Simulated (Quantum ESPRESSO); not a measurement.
**AlFe3C: energy against a fixed spin moment**

How stiff is the total moment of AlFe3C, and does E(M) have further minima?

Main program and level: Quantum ESPRESSO 7.5; PBE; plane waves with GBRV 1.5 PBE potentials, no spin-orbit coupling.

## (1) The structure

The structure is cubic, space group Pm-3m (No. 221). The conventional cell has a = 3.790 Å, b = 3.790 Å, c = 3.790 Å, α = 90.00°, β = 90.00°, γ = 90.00°. Nearest to Al lie 12 Fe at 2.68 Å. Nearest to Fe lie 2 C at 1.89 Å and 4 Al at 2.68 Å and 8 Fe at 2.68 Å. Nearest to C lie 6 Fe at 1.89 Å. Farther neighbours are not listed.

The cell comes from Materials Project 2023-11-01, a database of computed structures, and need not be the stable phase.

## (2) No moment imposed

pw.in

```
&CONTROL
  calculation = 'scf'
  prefix = 'pwscf'
  outdir = './tmp'
  pseudo_dir = './pseudo'
  disk_io = 'nowf'
  tprnfor = .true.
  tstress = .true.
/
&SYSTEM
  ibrav = 0
  celldm(1) = 8
  nat = 5
  ntyp = 3
  ecutwfc = 40
  ecutrho = 280
  nbnd = 41
  occupations = 'smearing'
  smearing = 'fd'
  degauss = 0.00734986
  nspin = 2
  starting_magnetization(1) = 0
  starting_magnetization(2) = 0.175
  starting_magnetization(3) = 0
/
&ELECTRONS
  conv_thr = 1d-08
  electron_maxstep = 150
  mixing_beta = 0.3
/
ATOMIC_SPECIES
Al     26.9815 al_pbe_v1.uspp.F.UPF
Fe     55.8450 fe_pbe_v1.5.uspp.F.UPF
C      12.0110 c_pbe_v1.2.uspp.F.UPF
CELL_PARAMETERS alat
   0.8952046880319    0.0000000000000    0.0000000000000
   0.0000000000000    0.8952046880319    0.0000000000000
   0.0000000000000    0.0000000000000    0.8952046880319
ATOMIC_POSITIONS crystal
Al      0.0000000000    0.0000000000    0.0000000000
Fe      0.0000000000    0.5000000000    0.5000000000
Fe      0.5000000000    0.5000000000    0.0000000000
Fe      0.5000000000    0.0000000000    0.5000000000
C       0.5000000000    0.5000000000    0.5000000000
K_POINTS automatic
8 8 8 0 0 0
```

Started as:

```
OMP_NUM_THREADS=1 mpirun -n 2 pw.x -nk 2 -in pw.in > pw.out
```

What it wrote:

```text
Program PWSCF v.7.5 starts

     Message from routine setup:
     using ibrav=0 with symmetry is DISCOURAGED, use correct ibrav instead

     K-points division:     npool     =       2
     Subspace diagonalization in iterative solution of the eigenvalue problem:

     G-vector sticks info
     --------------------
     sticks:   dense  smooth     PW     G-vecs:    dense   smooth      PW
     Sum        1137     657    213                28991    12533    2205

     Using Slab Decomposition

     bravais-lattice index     =            0
     lattice parameter (alat)  =       8.0000  a.u.
     unit-cell volume          =     367.3136 (a.u.)^3
     number of atoms/cell      =            5
     number of atomic types    =            3
     number of electrons       =        55.00
     number of Kohn-Sham states=           41
     kinetic-energy cutoff     =      40.0000  Ry
     charge density cutoff     =     280.0000  Ry
     scf convergence threshold =      1.0E-08
     mixing beta               =       0.3000
     number of iterations used =            8  plain     mixing
     Exchange-correlation= SLA  PW   PBE  PBE
                           (   1   4   3   4   0   0   0)

     celldm(1)=   8.000000  celldm(2)=   0.000000  celldm(3)=   0.000000
     celldm(4)=   0.000000  celldm(5)=   0.000000  celldm(6)=   0.000000

     crystal axes: (cart. coord. in units of alat)
               a(1) = (   0.895205   0.000000   0.000000 )
               a(2) = (   0.000000   0.895205   0.000000 )
               a(3) = (   0.000000   0.000000   0.895205 )

     reciprocal axes: (cart. coord. in units 2 pi/alat)
               b(1) = (  1.117063  0.000000  0.000000 )
               b(2) = (  0.000000  1.117063  0.000000 )
               b(3) = (  0.000000  0.000000  1.117063 )

     PseudoPot. # 1 for Al read from file:
     al_pbe_v1.uspp.F.UPF
     Pseudo is Ultrasoft + core correction, Zval =  3.0
     Generated by new atomic code, or converted to UPF format
     Using radial grid of  893 points,  3 beta functions with:
                l(1) =   0
                l(2) =   1
                l(3) =   2
     Q(r) pseudized with  8 coefficients,  rinner =    0.900   0.900   0.900
                                                       0.900   0.900

     PseudoPot. # 2 for Fe read from file:
     fe_pbe_v1.5.uspp.F.UPF
     Pseudo is Ultrasoft + core correction, Zval = 16.0
     Generated by new atomic code, or converted to UPF format
     Using radial grid of  861 points,  6 beta functions with:
                l(1) =   0
                l(2) =   0
                l(3) =   1
                l(4) =   1
                l(5) =   2
                l(6) =   2
     Q(r) pseudized with  8 coefficients,  rinner =    1.000   1.000   1.000
                                                       1.000   1.000

     PseudoPot. # 3 for C  read from file:
     c_pbe_v1.2.uspp.F.UPF
     Pseudo is Ultrasoft + core correction, Zval =  4.0
     Generated by new atomic code, or converted to UPF format
     Using radial grid of  721 points,  4 beta functions with:
                l(1) =   0
                l(2) =   0
                l(3) =   1
                l(4) =   1
     Q(r) pseudized with  8 coefficients,  rinner =    1.100   1.100   1.100

     atomic species   valence    mass     pseudopotential
     Al                3.00    26.98150     Al( 1.00)
     Fe               16.00    55.84500     Fe( 1.00)
     C                 4.00    12.01100     C ( 1.00)

     Starting magnetic structure
     atomic species   magnetization
     Al              0.000
     Fe              0.175
     C               0.000

     48 Sym. Ops., with inversion, found

   Cartesian axes

     site n.     atom                  positions (alat units)
         1        Al     tau(   1) = (   0.0000000   0.0000000   0.0000000  )
         2        Fe     tau(   2) = (   0.0000000   0.4476023   0.4476023  )
         3        Fe     tau(   3) = (   0.4476023   0.4476023   0.0000000  )
         4        Fe     tau(   4) = (   0.4476023   0.0000000   0.4476023  )
         5        C      tau(   5) = (   0.4476023   0.4476023   0.4476023  )

     number of k points=    35  Fermi-Dirac smearing, width (Ry)=  0.0073
                       cart. coord. in units 2pi/alat
        k(    1) = (   0.0000000   0.0000000   0.0000000), wk =   0.0019531
        k(    2) = (   0.0000000   0.0000000   0.1396329), wk =   0.0117188
        k(    3) = (   0.0000000   0.0000000   0.2792657), wk =   0.0117188
        k(    4) = (   0.0000000   0.0000000   0.4188986), wk =   0.0117188
        k(    5) = (   0.0000000   0.0000000  -0.5585315), wk =   0.0058594
        [... 30 further k-points ...]

     Dense  grid:    28991 G-vectors     FFT dimensions: (  40,  40,  40)

     Smooth grid:    12533 G-vectors     FFT dimensions: (  30,  30,  30)

     Check: negative core charge=   -0.000042
     Generating pointlists ...
     new r_m :   0.2611 (alat units)  2.0889 (a.u.) for type    1
     new r_m :   0.1846 (alat units)  1.4771 (a.u.) for type    2
     new r_m :   0.1846 (alat units)  1.4771 (a.u.) for type    3

     Initial potential from superposition of free atoms

     starting charge      51.9975, renormalised to      55.0000
     Starting wfcs are   47 randomized atomic wfcs

     Self-consistent Calculation

     iteration #  1     ecut=    40.00 Ry     beta= 0.30
     Davidson diagonalization with overlap
     ethr =  1.00E-02,  avg # of iterations =  3.8

     total energy              =    -766.67143391 Ry
     estimated scf accuracy    <       9.10750932 Ry

     total magnetization       =     4.72 Bohr mag/cell
     absolute magnetization    =     5.24 Bohr mag/cell

     iteration #  2     ecut=    40.00 Ry     beta= 0.30
     Davidson diagonalization with overlap
     ethr =  1.00E-02,  avg # of iterations =  2.2

     total energy              =    -768.78060857 Ry
     estimated scf accuracy    <       3.68142175 Ry

     total magnetization       =     4.16 Bohr mag/cell
     absolute magnetization    =     4.96 Bohr mag/cell

     iteration #  3     ecut=    40.00 Ry     beta= 0.30
     Davidson diagonalization with overlap
     ethr =  6.69E-03,  avg # of iterations =  1.2

     total energy              =    -769.27035471 Ry
     estimated scf accuracy    <       0.06432451 Ry

     total magnetization       =     5.19 Bohr mag/cell
     absolute magnetization    =     5.90 Bohr mag/cell

     [... further iterations left out ...]

     iteration # 14     ecut=    40.00 Ry     beta= 0.30
     Davidson diagonalization with overlap
     ethr =  2.21E-08,  avg # of iterations =  2.5

     total energy              =    -769.29631518 Ry
     estimated scf accuracy    <       0.00000036 Ry

     total magnetization       =     3.23 Bohr mag/cell
     absolute magnetization    =     3.94 Bohr mag/cell

     iteration # 15     ecut=    40.00 Ry     beta= 0.30
     Davidson diagonalization with overlap
     ethr =  6.63E-10,  avg # of iterations =  2.0

     total energy              =    -769.29631632 Ry
     estimated scf accuracy    <       0.00000035 Ry

     total magnetization       =     3.24 Bohr mag/cell
     absolute magnetization    =     3.95 Bohr mag/cell

     iteration # 16     ecut=    40.00 Ry     beta= 0.30
     Davidson diagonalization with overlap
     ethr =  6.37E-10,  avg # of iterations =  1.0

     total energy              =    -769.29631634 Ry
     estimated scf accuracy    <       0.00000005 Ry

     total magnetization       =     3.24 Bohr mag/cell
     absolute magnetization    =     3.95 Bohr mag/cell

     iteration # 17     ecut=    40.00 Ry     beta= 0.30
     Davidson diagonalization with overlap
     ethr =  9.32E-11,  avg # of iterations =  2.1

     Magnetic moment per site  (integrated on atomic sphere of radius R)
     atom   1 (R=0.261)  charge=  1.4462  magn= -0.0965
     atom   2 (R=0.185)  charge= 13.0081  magn=  1.0936
     atom   3 (R=0.185)  charge= 13.0081  magn=  1.0936
     atom   4 (R=0.185)  charge= 13.0081  magn=  1.0936
     atom   5 (R=0.185)  charge=  2.9520  magn= -0.1056

     End of self-consistent calculation

     [... lines left out ...]
     the Fermi energy is    15.3064 ev

!    total energy              =    -769.29631649 Ry
     estimated scf accuracy    <          1.8E-09 Ry
     smearing contrib. (-TS)   =      -0.01151152 Ry
     internal energy E=F+TS    =    -769.28480497 Ry

     The total energy is F=E-TS. E is the sum of the following terms:
     one-electron contribution =    -464.16535350 Ry
     hartree contribution      =     260.80426511 Ry
     xc contribution           =     -95.55913290 Ry
     ewald contribution        =    -470.36458368 Ry

     total magnetization       =     3.24 Bohr mag/cell
     absolute magnetization    =     3.94 Bohr mag/cell

     convergence has been achieved in  17 iterations

     Forces acting on atoms (cartesian axes, Ry/au):

     atom    1 type  1   force =     0.00000000    0.00000000    0.00000000
     atom    2 type  2   force =     0.00000000    0.00000000    0.00000000
     atom    3 type  2   force =     0.00000000    0.00000000    0.00000000
     atom    4 type  2   force =     0.00000000    0.00000000    0.00000000
     atom    5 type  3   force =     0.00000000    0.00000000    0.00000000

     Total force =     0.000000     Total SCF correction =     0.000000

     Computing stress (Cartesian axis) and pressure

          total   stress  (Ry/bohr**3)                   (kbar)     P=      -65.84
  -0.00044758   0.00000000   0.00000000          -65.84        0.00        0.00
   0.00000000  -0.00044758   0.00000000            0.00      -65.84        0.00
   0.00000000   0.00000000  -0.00044758            0.00        0.00      -65.84

=------------------------------------------------------------------------------=
   JOB DONE.
=------------------------------------------------------------------------------=
```

Wall time 63 s (2 MPI ranks of Arm Neoverse V1, shared host); peak memory 0.3 GiB; 2.1 min of CPU time.

Spin moment in the atom's sphere by atom:

```tsv
atom	spin moment in the atom's sphere (μB)
Al1	-0.10
Fe2	1.09
Fe3	1.09
Fe4	1.09
C5	-0.11
```

Numbers from this step:

| Quantity | Value |
| --- | --- |
| smearing term TS | 0.1566 eV |
| pressure | -6.584 GPa |
| magnetization | 3.239 μB |
| absolute magnetization | 3.943 μB |
| final state | ferromagnetic |

## (3) Moment fixed at 0 μB

The two spin channels are filled to separate Fermi energies, so that the total moment meets the target. Half of the up one less the down one is the slope dE/dM.

Edit pw.in of step 2 so:

```diff
@@ -16,3 +16,3 @@
   ecutrho = 280
-  nbnd = 41
+  nbnd = 40
   occupations = 'smearing'
@@ -22,4 +22,5 @@
   starting_magnetization(1) = 0
-  starting_magnetization(2) = 0.175
+  starting_magnetization(2) = 0.0088
   starting_magnetization(3) = 0
+  tot_magnetization = 0
 /
```

What it wrote:

```text
     [... lines left out ...]
Program PWSCF v.7.5 starts
     [... lines left out ...]
     number of atoms/cell      =            5
     [... lines left out ...]
     number of electrons       =        55.00 (up:  27.50, down:  27.50)
     number of Kohn-Sham states=           40
     kinetic-energy cutoff     =      40.0000  Ry
     charge density cutoff     =     280.0000  Ry
     scf convergence threshold =      1.0E-08
     [... lines left out ...]
     48 Sym. Ops., with inversion, found
     [... lines left out ...]
     number of k points=    35  Fermi-Dirac smearing, width (Ry)=  0.0073
     [... lines left out ...]
     iteration # 13     ecut=    40.00 Ry     beta= 0.30
     [... lines left out ...]
     Magnetic moment per site  (integrated on atomic sphere of radius R)
     atom   1 (R=0.261)  charge=  1.4357  magn= -0.0000
     atom   2 (R=0.185)  charge= 13.0046  magn=  0.0000
     atom   3 (R=0.185)  charge= 13.0046  magn=  0.0000
     atom   4 (R=0.185)  charge= 13.0046  magn=  0.0000
     atom   5 (R=0.185)  charge=  2.9525  magn= -0.0000
     [... lines left out ...]
     the spin up/dw Fermi energies are    15.0046   15.0046 ev
!    total energy              =    -769.28583179 Ry
     estimated scf accuracy    <          3.6E-10 Ry
     smearing contrib. (-TS)   =      -0.01627234 Ry
     [... lines left out ...]
     total magnetization       =     0.00 Bohr mag/cell
     absolute magnetization    =     0.00 Bohr mag/cell
     convergence has been achieved in  13 iterations
     [... lines left out ...]
     Total force =     0.000000     Total SCF correction =     0.000000
     [... lines left out ...]
          total   stress  (Ry/bohr**3)                   (kbar)     P=     -110.05
     [... lines left out ...]
```

It took 49 s on 2 MPI ranks; peak memory 0.23 GiB.

Numbers from this step:

```
magnetization                                 : 0 μB
absolute magnetization                        : 0 μB
half the difference of the two Fermi energies : 0 meV
largest moment                                : 0 μB
```

(Part 1 of 2 ends here.)

[Logs and program files are shortened in this print: banners, set-up blocks, solver, clock and traceback lines can be left out without a mark of their own.]

[Logs are printed without paths, hosts, clocks, repeated set-up lines and the standing remarks that a program may print on its own settings, such as how far it seeks lower states.]

[Hosts, paths, dates, database ids (printed as entryN), source tags and the programs' standing remarks are cut or masked in the printed files.]

[Where a cell is said to come from a database of computed structures, the database is the Materials Project.]
